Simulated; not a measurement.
# V_C (site 1) in SiC (P6_3mc), charge −2, part 2 of 2

Wanted: the geometry of V_C (site 1) at charge −2 in SiC (P6_3mc), and the states that it brings. We take a cell of 108 host atoms with 1 C taken out.

Plane-wave PAW DFT, r2SCAN and HSE06; relaxation and single points of a defect supercell at fixed charge in a uniform background.

So far. Step 2 (Geometry, r2SCAN): Among the atoms that came to bonding distance: Si51–Si88 2.45 Å (from 3.08); Si53–Si88 2.47 Å (from 3.08); Si100–Si88 2.47 Å (from 3.08).

In doubt: a hybrid run on one k-point, which bears on gaps, levels and energies.

## Step 3: Relaxing the atoms, HSE06

Level of this step: plane-wave PAW DFT, HSE06; relaxation of all atoms of a supercell at fixed charge in a uniform background; PAW set soft_1.

A change of functional changes the forces, most of all where a carrier localises, so the structure is relaxed again under HSE06.

Input file qm2.hrelax/input.yaml:

```yaml
crystal:
  checkpoint: "../qm2.relax.run"
  host: checkpoint
total_charge: -2
basis:
  ecutwfc: 420
  xc_grid: 2
hamiltonian:
  xc: hse06
  pseudopotentials: { kind: paw, paw: { folder: soft_1 } }
kpoints:
  mp_grid: { grid: [1, 1, 1], shift: [0.25, 0.25, 0.25] }
scf:
  occupations: { method: fixed }
  max_iter: 80
output:
  forces: true
  charged_corrections:
    epsilon: [7.09, 7.09, 7.35]
    static_epsilon: [10.43, 10.43, 10.95]
    defect_position: [0.555556, 0.444444, 0.541529]
relax:
  f_tol: 0.03
  max_steps: 40
  escape_saddle: false
checkpoint:
  write: "../qm2.hrelax.run"
  compress: false
  write_wavefunctions: true
  write_every: 100000
```

The run is started by

```bash
> dft run input.yaml --threads 8 --pin off --max-ram 18841MiB --backend cpu --events-out ev --progress --plain --runs-dir out
```

Numbers of over 12 decimals in the logs are rounded to 6 here.

Output:

```text
[...]
Warning: kpoints.mp_grid.shift: disabling space-group detection — at a shift other than 0 and half a step a hybrid functional's run that is held to the crystal's symmetry can end above its lowest state, and by default nothing tells of it, so the full k-mesh [...]
crystal.checkpoint: the structure is that of <dir>, a `relax` run, at its step 10: its result, under r2scan at a charge of -2 e; 107 atoms read, 0 with a starting moment; this deck's functional is hse06; no density is read with it (checkpoint.read); [...]
exact exchange: scf.exx.singularity resolves to wigner_seitz, which cuts the screened interaction at the faces of the exchange supercell's Wigner-Seitz cell, so that each pair interacts once, at the shortest of its separations (the periodic images that this [...]
[...]
davidson cushion auto → on  (no smearing: the cushion is to keep the highest requested band from converging to the state above it; pin scf.eigensolver.cushion to override)
Crystal: 107 atoms, lattice volume = 1116.095 Å³
Basis set: ecut = 420 eV, 21747 PW (Γ), exchange–correlation on 128×128×216 points (8 copies of the dense FFT grid, shifted against one another)
Bands: 322, of which v1, the nominal top of the filled ones, is band 215 counted from 1 (214 counted from 0)
Symmetry: 1 space group operations
k-points: 1
[...]
SCF iter   1: F=—  HF=-47707.141523 eV  |F-HF|=—  |Δ(HF+E_count)|=         —  Δρ=1.33e-1  dr2=2.44e2  ethr=1.00e-1  ⟨swp⟩=5.0  Hψ=1271  notcnv=0
[...]
SCF iter  15: F=-47633.226306 eV  HF=-47633.226306 eV  |F-HF|=1.67e-8  |Δ(HF+E_count)|=  5.38e-10  Δρ=1.00e-6  dr2=2.51e-8  ethr=6.65e-11  ⟨swp⟩=5.0  Hψ=848  notcnv=0
SCF 1 converged in 15 iterations: F = -47633.226306 eV  dr2 = 2.51e-8
[...]
Exchange kernel: α = 0.2500, screened, ω = 0.2079 Å⁻¹, Wigner–Seitz truncation, v(0) = 889.3180 eV·Å³, q-mesh 1×1×1, nearest image of the exchange supercell L = 9.24 Å, pair-density grid 40×40×72, without the augmentation charges, whose exchange is taken in [...]
Frozen-core exchange: fock
[...]
SCF iter   9: F=-47667.278583 eV  HF=-47667.278586 eV  |F-HF|=2.86e-6  |Δ(HF+E_count)|=   1.18e-5  Δρ=1.90e-5  dr2=9.76e-6  ethr=1.64e-8  ⟨swp⟩=4.0  Hψ=802  notcnv=0
SCF 2 stopped early in 9 iterations: F = -47667.278583 eV  dr2 = 9.76e-6
  Residual-converged pass: ⟨swp⟩=4.0  Hψ=942  notcnv=0  max |occ|·‖R‖ = 3.8e-6 eV (tolerance 6.7e-6 eV)  dr2=9.78e-6  dr2_onsite=2.32e-7  max |Δocc| = 0.0e0
hybrid outer 1: dexx = +1.466e-1 eV, tail = 5.03e-5 eV
SCF iter   1: F=—  HF=-47667.277776 eV  |F-HF|=—  |Δ(HF+E_count)|=         —  Δρ=1.34e-5  dr2=2.30e-6  ethr=5.85e-8  ⟨swp⟩=5.0  Hψ=813  notcnv=0
[...]
SCF iter   4: F=-47667.277776 eV  HF=-47667.277776 eV  |F-HF|=2.32e-9  |Δ(HF+E_count)|=   1.52e-8  Δρ=1.07e-6  dr2=4.47e-8  ethr=2.31e-11  ⟨swp⟩=3.0  Hψ=830  notcnv=0
SCF 3 converged in 4 iterations: F = -47667.277776 eV  dr2 = 4.47e-8
[...]
hybrid outer 2: dexx = +3.859e-7 eV, tail = 9.21e-8 eV, Δε = 6.42e-4 eV (about 3.73e-5 eV left of the loop's levels), ΔF = 1.25e-3 eV/Å (tail 3.54e-4)
relax step   1: F+E_penalty+E_count = -47667.27777643 eV  Δ(F+E_penalty+E_count) = +0.000e0 eV  max|allowed force component| = 1.279e-1 eV/Å  Δτ_max = 0.0000 Å  (28 SCF iters, accepted)
[...]
relax step   2: F+E_penalty+E_count = -47667.27961391 eV  Δ(F+E_penalty+E_count) = -1.837e-3 eV  max|allowed force component| = 9.879e-2 eV/Å  Δτ_max = 0.0048 Å  (11 SCF iters, dr2 threshold 1.02e-6 eV, accepted)
relax step   3: F+E_penalty+E_count = -47667.28083534 eV  Δ(F+E_penalty+E_count) = -1.221e-3 eV  max|allowed force component| = 4.545e-2 eV/Å  Δτ_max = 0.0099 Å  (13 SCF iters, accepted)
relax step   4: F+E_penalty+E_count = -47667.26990647 eV  Δ(F+E_penalty+E_count) = +1.093e-2 eV  max|allowed force component| = 2.535e-1 eV/Å  Δτ_max = 0.0311 Å  (14 SCF iters, rejected (line search))
[...]
relax step   5: F+E_penalty+E_count = -47667.28122568 eV  Δ(F+E_penalty+E_count) = -3.903e-4 eV  max|allowed force component| = 7.543e-3 eV/Å  Δτ_max = 0.0104 Å  (13 SCF iters, accepted)
hybrid SCF converged: 2 outer / 13 inner (+0 warm-up), last move |dexx| = 3.67e-9 eV, tail = 1.46e-8 eV
Stability not checked: this state was not tested for a lower state beside it, because the functional holds exact exchange (a hybrid, or Hartree-Fock), whose exchange loop this test does not read (fock_operator; see scf.lower_state_search)
Free energy (F): -47667.281226 eV
[...]
Internal energy: -47667.281226 eV  (E = F + TS)
E sigma→0 (E₀):  -47667.281226 eV
Fermi energy:    10.456007 eV
[...]
--- Forces (eV/Å), atoms counted from 1 ---
  atom   1  Si    -0.00022984    -0.00155557     0.00046083
  atom   2  Si     0.00102154     0.00007018     0.00010087
  [... 20 atoms left out ...]
  atom  23  C     -0.00097932    -0.00175903    -0.00248631
  [... 23 atoms left out ...]
  atom  47  C      0.00119219     0.00067691    -0.00426061
  [... 3 atoms left out ...]
  atom  51  Si     0.00152647    -0.00115184     0.00228778
  [... 1 atom left out ...]
  atom  53  Si    -0.00189451     0.00314627    -0.00247592
  [... 3 atoms left out ...]
  atom  57  C      0.00256318    -0.00164361     0.00094848
  [... 12 atoms left out ...]
  atom  70  C      0.00095820     0.00135515    -0.00267078
  [... 17 atoms left out ...]
  atom  88  Si    -0.00515248     0.00275029     0.00224019
  [... 2 atoms left out ...]
  atom  91  C      0.00754138    -0.00436515    -0.00136007
  [... 2 atoms left out ...]
  atom  94  C      0.00052159    -0.00161042    -0.00409871
  [... 5 atoms left out ...]
  atom 100  Si    -0.00373711    -0.00009124    -0.00247408
  [... 7 atoms left out ...]
  max |Σ_I F_I| component: 1.47e-4 eV/Å
[...]
--- Band table (eV) ---
[...]
guard bands above this table: 30 of the run's 322 bands. The solve was not asked for them (output.publish_guard_bands: true or output.eigenvalues: true publishes all)
--- Relaxed structure (5 steps of the walk, 4 accepted, 0 SCFs on fresh bases) ---
  F+E_penalty+E_count = -47667.28122568 eV   max|allowed force component| = 7.543e-3 eV/Å
  atoms:
    - { symbol: Si, position: [0.112488, 0.219986, 0.832166] }
    - { symbol: Si, position: [0.219273, 0.111650, 0.332682] }
    [... 20 atoms left out ...]
    - { symbol: C, position: [0.225340, 0.441262, 0.539978] }
    [... 23 atoms left out ...]
    - { symbol: C, position: [0.551774, 0.115332, 0.542994] }
    [... 3 atoms left out ...]
    - { symbol: Si, position: [0.566323, 0.432593, 0.663398] }
    [... 1 atom left out ...]
    - { symbol: Si, position: [0.341883, 0.325720, 0.496121] }
    [... 3 atoms left out ...]
    - { symbol: C, position: [0.449943, 0.549006, 0.704823] }
    [... 12 atoms left out ...]
    - { symbol: C, position: [0.557921, 0.773857, 0.539995] }
    [... 17 atoms left out ...]
    - { symbol: Si, position: [0.628890, 0.370297, 0.514605] }
    [... 2 atoms left out ...]
    - { symbol: C, position: [0.659596, 0.339702, 0.377446] }
    [... 2 atoms left out ...]
    - { symbol: C, position: [0.883930, 0.447505, 0.542965] }
    [... 5 atoms left out ...]
    - { symbol: Si, position: [0.673561, 0.657443, 0.496010] }
    [... 7 atoms left out ...]
```

Wall time 14 min (8 threads of Arm Neoverse V2, shared host); peak memory 3.4 GiB.

Step by step:

```tsv
step	energy less that of the first step (eV)	largest force component (eV/Å)
1	0.0000	0.1279
2	-0.0018	0.0988
3	-0.0031	0.0455
4	0.0079	0.2535
5	-0.0034	0.0075
```

Relaxation step 4 was tried and not accepted.

The atoms that moved most (Å):

```tsv
atom	dx	dy	dz	length
Si88	0.021	-0.012	-0.005	0.025
C91	-0.001	0.000	0.009	0.009
C94	-0.006	-0.004	-0.003	0.008
C47	0.001	0.006	-0.003	0.007
Si51	0.006	-0.003	-0.002	0.007
```

The largest force component ends at 0.0075 eV/Å, within the tolerance of 0.03 eV/Å. The energy fell by 0.00 eV.

Neighbours of the ideal centre at the end:

```tsv
atom	distance (Å)
Si88	1.248
Si100	1.840
Si53	1.845
Si51	1.850
C57	2.985
C91	2.989
C94	3.019
C47	3.022
C70	3.032
C23	3.035
```

## Step 4: Single point on the relaxed structure

This run also reports how far each state near the gap is spread.

Input file qm2.hybq/input.yaml:

```yaml
crystal:
  checkpoint: "../qm2.hrelax.run"
  host: checkpoint
total_charge: -2
basis:
  ecutwfc: 420
  xc_grid: 2
hamiltonian:
  xc: hse06
  pseudopotentials: { kind: paw, paw: { folder: soft_1 } }
kpoints:
  mp_grid: { grid: [1, 1, 1], shift: [0.25, 0.25, 0.25] }
scf:
  occupations: { method: fixed }
  max_iter: 80
output:
  forces: true
  charged_corrections:
    epsilon: [7.09, 7.09, 7.35]
    static_epsilon: [10.43, 10.43, 10.95]
    defect_position: [0.555556, 0.444444, 0.541529]
  eigenvalues: true
  eigenstates: { localisation: true }
  populations: true
checkpoint:
  read: "../qm2.hrelax.run"
  write: "../qm2.hybq.run"
  compress: false
  write_wavefunctions: false
  write_every: 100000
```

Output:

```text
[...]
Crystal: 107 atoms, lattice volume = 1116.095 Å³
Basis set: ecut = 420 eV, 21747 PW (Γ), exchange–correlation on 128×128×216 points (8 copies of the dense FFT grid, shifted against one another)
Bands: 322, of which v1, the nominal top of the filled ones, is band 215 counted from 1 (214 counted from 0)
Symmetry: 1 space group operations
k-points: 1
[...]
Stability of the state it starts from, as read at its close in the unpolarized treatment: not read, because the functional holds exact exchange (a hybrid, or Hartree-Fock), whose exchange loop this test does not read (fock_operator)
[...]
Frozen-core exchange: fock
[...]
SCF iter   2: F=-47667.281226 eV  HF=-47667.281226 eV  |F-HF|=1.55e-8  |Δ(HF+E_count)|=  4.44e-10  Δρ=4.51e-7  dr2=1.63e-8  ethr=2.23e-12  ⟨swp⟩=5.0  Hψ=981  notcnv=0
SCF 1 converged in 2 iterations: F = -47667.281226 eV  dr2 = 1.63e-8
[...]
atom  91  C      0.00752061    -0.00435730    -0.00140488
  [... 2 atoms left out ...]
  atom  94  C      0.00059350    -0.00155662    -0.00408677
[...]
atom 100  Si    -0.00372935    -0.00008918    -0.00249576
[...]
max |Σ_I F_I| component: 2.15e-5 eV/Å
[...]
F Makov-Payne    = n/a  (the rows are of the electrons' constant alone; dft place-levels tells what screens the charge)
[...]
--- Band table (eV) ---
[...]
--- Löwdin populations: 107 sites ---
  site symbol       q [e]
     0     Si      2.9724
     1     Si      2.9672
[...]
22      C      4.9185
[...]
46      C      4.9573
[...]
50     Si      3.3964
  [... 1 atom left out ...]
    52     Si      3.4058
[...]
56      C      4.9180
[...]
69      C      4.9184
[...]
87     Si      3.4695
  [... 2 atoms left out ...]
    90      C      4.9593
  [... 2 atoms left out ...]
    93      C      4.9569
  [... 5 atoms left out ...]
    99     Si      3.4063
  [... 7 atoms left out ...]
  spilling = 0.010314 (of n_electrons = 430.000000)
[key lines of the parts left out:]
Free energy (F): -47667.281226 eV
Fermi energy:    10.455996 eV
```

It took 2 min on 8 threads; peak memory 3.7 GiB; 15 min of CPU time.

Reading the cycles: dr2 is the Hartree energy of the density residual (eV), the measure of convergence; HF is the Harris–Foulkes estimate of the energy, which meets the free energy F at convergence.

From eigenstates.tsv, first k-point; energies on the run's zero. The participation number counts the atoms that a state is spread over, of 107; bands count from 0.

```tsv
spin	band	energy (eV)	occupation	participation	largest share on	share
both	209	8.217	2.00	68.5	C9	0.03
both	210	8.331	2.00	63.9	C94	0.04
both	211	8.384	2.00	61.5	C91	0.04
both	212	8.498	2.00	72.1	C47	0.03
both	213	10.289	2.00	10.9	Si53	0.18
both	214	10.456	2.00	12.7	Si51	0.19
both	215	12.116	0.00	85.1	Si4	0.02
both	216	12.170	0.00	72.5	Si63	0.02
both	217	12.412	0.00	66.4	Si88	0.04
both	218	12.628	0.00	72.8	Si98	0.03
both	219	12.777	0.00	79.5	Si51	0.04
```

Under HSE06 at one point at (¼, ¼, ¼), the highest filled state is spread over 13 of 107 atoms, and the lowest empty one, 1.66 eV above it, is spread over 85 of 107 atoms.

Löwdin populations of the atoms near the centre, and their excess over far atoms of the same element, which can also hold differences between inequivalent host sites (the log counts sites from 0):

```tsv
atom	distance from the centre (Å)	electrons	excess
Si88	1.25	3.469	0.488
Si100	1.84	3.406	0.425
Si53	1.84	3.406	0.425
Si51	1.85	3.396	0.415
C57	2.99	4.918	-0.045
C91	2.99	4.959	-0.004
C94	3.02	4.957	-0.006
C47	3.02	4.957	-0.006
```

## Step 5: Outcome

```
charge                                                                 : −2
total moment                                                           : none, the run has no spin polarisation
energy gained in the first finished relaxation of this state as set up : 4.94 eV, from the randomly displaced start
largest displacement from the ideal sites (HSE06)                      : 0.64 Å, counted against the far atoms
atoms nearest to the centre (HSE06)                                    : Si 1.25, Si 1.84, Si 1.84, Si 1.85, C 2.99, C 2.99, C 3.02, C 3.02, C 3.03, C 3.04 Å
highest filled state at the first k-point                              : spread over 13 of 107 atoms
lowest empty state at the first k-point                                : 1.66 eV above it, spread over 85 of 107 atoms
```

At charge −2 the cell relaxes by 4.94 eV from its start (a figure that depends in part on that start) in its first finished relaxation; after the last one (HSE06) atoms stand up to 0.64 Å from the ideal sites; at the first k-point the highest filled state is spread over 13 of 107 atoms and the lowest empty one lies 1.66 eV above it. The energy fell by 4.940 eV from the randomly displaced start; against the sites as typed, Si88 ends farthest off, by 0.66 Å, once the mean shift is taken out. Under HSE06, from the first step to the last the energy fell by 0.003 eV, and the largest move was 0.025 Å (Si88). What this leaves open: one k-point off the zone centre stands for the whole zone.

[Logs are printed without paths, hosts, clocks, repeated set-up lines and the standing remarks that a program may print on its own settings, such as how far it seeks lower states.]

[Hosts, paths, dates, database ids (printed as entryN), source tags and the programs' standing remarks are cut or masked in the printed files.]

[A defect's name tells the site on which it was built; relaxed atoms can leave that site.]

[For some hosts the program warned that the k-mesh of the response run may be too coarse for force constants and the static dielectric constant; such warnings are not shown here.]
